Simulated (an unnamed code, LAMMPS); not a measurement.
# Site preference of Ge in place of Si in amorphous SiO1.8 (101 atoms)

Aim: make Ge in place of Si at several sites of amorphous SiO1.8 (101 atoms), relax each, and compare their energies.

Main program and level: unnamed code; Kohn-Sham DFT, revPBE, PAW (set soft_2), plane waves.

## 1. The structure

The cell holds 101 atoms: 36 Si and 65 O. Its edges and angles: a = 11.501 Å, b = 11.501 Å, c = 11.501 Å, α = 90.0°, β = 90.0°, γ = 90.0°. 101 atoms (36 Si, 65 O) placed at random at 2.24 g/cm³, melted at 5000 K for 10 ps at fixed volume with the Tersoff Si-O potential (Munetoh et al., Comput. Mater. Sci. 39, 334 (2007)). Quenched from 5000 K to 700 K at 5 K/ps and fixed volume, annealed at 1400 K for 50 ps, held 5 ps.

What the set-up can't give: The quench rate of 5 K/ps is orders of magnitude faster than experiment, which tends to freeze in extra defects. The starting topology of bonds comes from the classical model, and needn't be the one that DFT or experiment would give. The Brillouin zone is sampled at Γ only, in a cell whose shortest periodic width is 12 Å.

## 2. Single point at the start

The forces at the start show how far the geometry lies from a minimum of this functional.

input.yaml reads:

```yaml
crystal:
  lattice:
    - [11.5006, 0.0, 0.0]
    - [0.0, 11.5006, 0.0]
    - [0.0, 0.0, 11.5006]
  atoms:
    - { symbol: Si, position: [0.22047, 0.43585, 0.74161] }
    - { symbol: Si, position: [0.42161, 0.33958, 0.31112] }
    - { symbol: Si, position: [0.27074, 0.98088, 0.43693] }
    - { symbol: Si, position: [0.50028, 0.41004, 0.77751] }
    - { symbol: Si, position: [0.5968, 0.20028, 0.90505] }
    - { symbol: Si, position: [0.04159, 0.82538, 0.48699] }
    - { symbol: Si, position: [0.8058, 0.54258, 0.11868] }
    - { symbol: Si, position: [0.64351, 0.77972, 0.85175] }
    - { symbol: Si, position: [0.80109, 0.40021, 0.35499] }
    - { symbol: Si, position: [0.50739, 0.54766, 0.42112] }
    - { symbol: Si, position: [0.8563, 0.18001, 0.23124] }
    - { symbol: Si, position: [0.58839, 0.31779, 0.50313] }
    - { symbol: Si, position: [0.50446, 0.99009, 0.75352] }
    - { symbol: Si, position: [0.57526, 0.16263, 0.17992] }
    - { symbol: Si, position: [0.08827, 0.22564, 0.82881] }
    - { symbol: Si, position: [0.87229, 0.98915, 0.58997] }
    - { symbol: Si, position: [0.91237, 0.91846, 0.24775] }
    - { symbol: Si, position: [0.66463, 0.5756, 0.64883] }
    - { symbol: Si, position: [0.05693, 0.27898, 0.10018] }
    - { symbol: Si, position: [0.23091, 0.02262, 0.71065] }
    - { symbol: Si, position: [0.84342, 0.19078, 0.96049] }
    - { symbol: Si, position: [0.74164, 0.41776, 0.86319] }
    - { symbol: Si, position: [0.08207, 0.55271, 0.09752] }
    - { symbol: Si, position: [0.58402, 0.68358, 0.18916] }
    - { symbol: Si, position: [0.94151, 0.21845, 0.46816] }
    - { symbol: Si, position: [0.34018, 0.56802, 0.21138] }
    - { symbol: Si, position: [0.19417, 0.66088, 0.8697] }
    - { symbol: Si, position: [0.1769, 0.22365, 0.34291] }
    - { symbol: Si, position: [0.50417, 0.92944, 0.29557] }
    - { symbol: Si, position: [0.61516, 0.03914, 0.50797] }
    - { symbol: Si, position: [0.91855, 0.59023, 0.50722] }
    - { symbol: Si, position: [0.96537, 0.39271, 0.68619] }
    - { symbol: Si, position: [0.45084, 0.61476, 0.97314] }
    - { symbol: Si, position: [0.80074, 0.78152, 0.0446] }
    - { symbol: Si, position: [0.84175, 0.94372, 0.85159] }
    - { symbol: Si, position: [0.07541, 0.88503, 0.73802] }
    - { symbol: O, position: [0.17123, 0.77282, 0.77365] }
    - { symbol: O, position: [0.25672, 0.03426, 0.56696] }
    - { symbol: O, position: [0.36019, 0.42578, 0.21674] }
    - { symbol: O, position: [0.19741, 0.57733, 0.18757] }
    - { symbol: O, position: [0.74622, 0.98872, 0.52107] }
    - { symbol: O, position: [0.55226, 0.34025, 0.65138] }
    - { symbol: O, position: [0.97214, 0.90225, 0.83806] }
    - { symbol: O, position: [0.59006, 0.62097, 0.31752] }
    - { symbol: O, position: [0.94729, 0.57451, 0.14091] }
    - { symbol: O, position: [0.11173, 0.62735, 0.98021] }
    - { symbol: O, position: [0.31537, 0.26062, 0.36744] }
    - { symbol: O, position: [0.78407, 0.59822, 0.56274] }
    - { symbol: O, position: [0.22042, 0.08633, 0.34659] }
    - { symbol: O, position: [0.81735, 0.98704, 0.71756] }
    - { symbol: O, position: [0.45783, 0.48846, 0.89753] }
    - { symbol: O, position: [0.91704, 0.30299, 0.59174] }
    - { symbol: O, position: [0.91063, 0.05345, 0.27086] }
    - { symbol: O, position: [0.7061, 0.37625, 0.4599] }
    - { symbol: O, position: [0.10172, 0.22101, 0.97775] }
    - { symbol: O, position: [0.59528, 0.96093, 0.39286] }
    - { symbol: O, position: [0.98091, 0.51676, 0.60965] }
    - { symbol: O, position: [0.39014, 0.92202, 0.38043] }
    - { symbol: O, position: [0.1785, 0.87292, 0.43595] }
    - { symbol: O, position: [0.86604, 0.39439, 0.79152] }
    - { symbol: O, position: [0.58786, 0.08934, 0.81293] }
    - { symbol: O, position: [0.13253, 0.24706, 0.21032] }
    - { symbol: O, position: [0.821, 0.0577, 0.93887] }
    - { symbol: O, position: [0.55656, 0.58084, 0.55478] }
    - { symbol: O, position: [0.52, 0.28169, 0.2345] }
    - { symbol: O, position: [0.35832, 0.0101, 0.77561] }
    - { symbol: O, position: [0.94763, 0.83726, 0.36019] }
    - { symbol: O, position: [0.16696, 0.14214, 0.74872] }
    - { symbol: O, position: [0.76076, 0.83081, 0.91099] }
    - { symbol: O, position: [0.54065, 0.99093, 0.62048] }
    - { symbol: O, position: [0.71877, 0.15921, 0.21116] }
    - { symbol: O, position: [0.53613, 0.82245, 0.20597] }
    - { symbol: O, position: [0.5667, 0.14875, 0.03922] }
    - { symbol: O, position: [0.75792, 0.45264, 0.22734] }
    - { symbol: O, position: [0.88262, 0.09496, 0.50709] }
    - { symbol: O, position: [0.72639, 0.26843, 0.91319] }
    - { symbol: O, position: [0.765, 0.50663, 0.98163] }
    - { symbol: O, position: [0.18866, 0.56633, 0.76439] }
    [... 17 atom lines left out ...]
    - { symbol: O, position: [0.01751, 0.68301, 0.48032] }
    - { symbol: O, position: [0.38293, 0.58998, 0.3403] }
    - { symbol: O, position: [0.87283, 0.27015, 0.34042] }
    - { symbol: O, position: [0.57378, 0.69022, 0.94098] }
    - { symbol: O, position: [0.45622, 0.62283, 0.12452] }
    - { symbol: O, position: [0.89347, 0.85435, 0.12244] }
kpoints:
  mp_grid: { grid: [1, 1, 1] }
hamiltonian:
  xc: revpbe
scf:
  occupations: { method: fermi_dirac, width: 0.025 }
output:
  forces: true
```

Command:

```
> dft run input.yaml --threads 4 --pin off --max-ram 8192MiB --backend cpu --events-out ev --progress --plain --runs-dir out
```

Log:

```text
[...]
Pseudopotentials: kind: paw
Pseudopotential: Si, paw, valence charge 4, recommended cutoff 420 eV (normal), Si.paw
Pseudopotential: O, paw, valence charge 6, recommended cutoff 420 eV (normal), O.paw
[... 5 lines on functional and potentials left out ...]
Crystal: 101 atoms, lattice volume = 1521.113 Å³
Basis set: ecut = 420 eV, 29711 PW (Γ), exchange–correlation on 160×160×160 points (8 copies of the dense FFT grid, shifted against one another)
Bands: 368, of which v1, the nominal top of the filled ones, is band 267 counted from 1 (266 counted from 0)
Symmetry: 1 space group operations
Space group: P1 (ITA 1), of the structure as read, at distance tolerance 1.2e-4 Å
k-points: 1
[... 7 lines on functional and potentials left out ...]
Initial density: superposition of atomic densities (neutral atoms: chi_scale 0, normalization atom), corrected by the library's trained network
Initial wavefunctions: pseudopotential atomic-orbital guess
[...]
SCF iter   1: F=—  HF=-59989.023036 eV  |F-HF|=—  |Δ(HF+E_count)|=         —  Δρ=1.03e-2  dr2=4.32e0  ethr=1.77e-3  ⟨swp⟩=6.0  Hψ=1775  notcnv=0  defer=46
preconditioner: auto → LDOS  [insulator: Δε(μ)=0.130 eV  Ē_g=14.971 eV  σ=0.025 eV  W_gap=0.86  n_scr=304 (ndim 8)  ℏωp=21.7 eV  f_vac=0.214  D(μ)=10.58/eV (n_scr^D=32)  ε∞_Penn≈3.1  β→1.0]
SCF iter   2: F=—  HF=-59988.756300 eV  |F-HF|=—  |Δ(HF+E_count)|=   2.67e-1  Δρ=9.49e-3  dr2=3.39e0  ethr=8.10e-4  ⟨swp⟩=3.0  Hψ=646  notcnv=0  defer=90
SCF iter   3: F=—  HF=-59988.324449 eV  |F-HF|=—  |Δ(HF+E_count)|=   4.32e-1  Δρ=3.59e-3  dr2=3.82e-1  ethr=6.35e-4  ⟨swp⟩=3.0  Hψ=601  notcnv=0  defer=42
automatic band count: iteration 3 solves 323 bands in place of 368: the levels show a gap, and the empty bands left out lie too high to hold charge; the band table lists the bands solved (type scf.n_extra_bands for more)
SCF iter   4: F=—  HF=-59988.292434 eV  |F-HF|=—  |Δ(HF+E_count)|=   3.20e-2  Δρ=2.32e-3  dr2=2.04e-1  ethr=7.15e-5  ⟨swp⟩=3.0  Hψ=511  notcnv=0  defer=28
automatic band count: iteration 4 solves 309 bands in place of 323: the levels show a gap, and the empty bands left out lie too high to hold charge; the band table lists the bands solved (type scf.n_extra_bands for more)
SCF iter   5: F=—  HF=-59988.275221 eV  |F-HF|=—  |Δ(HF+E_count)|=   1.72e-2  Δρ=1.14e-3  dr2=3.34e-2  ethr=3.83e-5  ⟨swp⟩=3.0  Hψ=376  notcnv=0  defer=28
SCF iter   6: F=—  HF=-59988.274589 eV  |F-HF|=—  |Δ(HF+E_count)|=   6.32e-4  Δρ=8.90e-4  dr2=2.09e-2  ethr=6.25e-6  ⟨swp⟩=4.0  Hψ=619  notcnv=0  defer=87
automatic band count: iteration 6 solves 368 bands in place of 309: the levels no longer show a gap clear of their residuals, so the SCF keeps every band
SCF iter   7: F=—  HF=-59988.274514 eV  |F-HF|=—  |Δ(HF+E_count)|=   7.49e-5  Δρ=7.19e-4  dr2=1.49e-2  ethr=3.92e-6  ⟨swp⟩=1.0  Hψ=424  notcnv=0  defer=87
SCF iter   8: F=—  HF=-59988.273803 eV  |F-HF|=—  |Δ(HF+E_count)|=   7.11e-4  Δρ=4.87e-4  dr2=7.58e-3  ethr=2.80e-6  ⟨swp⟩=2.0  Hψ=293  notcnv=0  defer=87
[...]
SCF iter  20: F=—  HF=-59988.272956 eV  |F-HF|=—  |Δ(HF+E_count)|=   5.15e-8  Δρ=2.97e-6  dr2=1.83e-7  ethr=8.10e-11  ⟨swp⟩=2.0  Hψ=488  notcnv=0  defer=87
SCF iter  21: F=-59988.272956 eV  HF=-59988.272956 eV  |F-HF|=3.29e-8  |Δ(HF+E_count)|=  5.17e-10  Δρ=1.79e-6  dr2=6.89e-8  ethr=1.87e-11  ⟨swp⟩=4.0  Hψ=1109  notcnv=0
SCF 1 converged in 21 iterations: F = -59988.272956 eV  dr2 = 6.89e-8
[...]
SCF converged after 21 iterations
Free energy (F): -59988.272956 eV
Harris-Foulkes:  -59988.272956 eV  (|F-HF|=3.29e-8)
Internal energy: -59988.212699 eV  (E = F + TS)
E sigma→0 (E₀):  -59988.242828 eV
Entropy (-TS):   -0.060258 eV (-0.597 meV/atom)
Fermi energy:    6.460162 eV
--- Per-component energies (eV) ---
[...]
Σ components = -59988.272956   (vs F -59988.272956, Δ=0.00e0)
--- Forces (eV/Å), atoms counted from 1 ---
  atom   1  Si     5.13761672    -2.22993688    -1.38245529
  atom   2  Si    -4.62740884    -1.14704385    -3.05980212
  atom   3  Si    -1.46350945     0.44027335    -1.98180776
  atom   4  Si    -3.17891059     0.06994527    -1.23061949
[...]
atom 101  O      1.49034262     1.64991259     0.89506690
  max |Σ_I F_I| component: 1.20e-4 eV/Å
```

The job ended after 23 s (4 threads of Arm Neoverse V2, shared host; peak memory 1.8 GiB).

The r.m.s. force at the start is 1.8 eV/Å.

[end of part 1 of 4]

[Logs are printed without paths, hosts, clocks, repeated set-up lines and the standing remarks that a program may print on its own settings, such as how far it seeks lower states.]

[Hosts, paths, dates, database ids (printed as entryN), source tags and the programs' standing remarks are cut or masked in the printed files.]
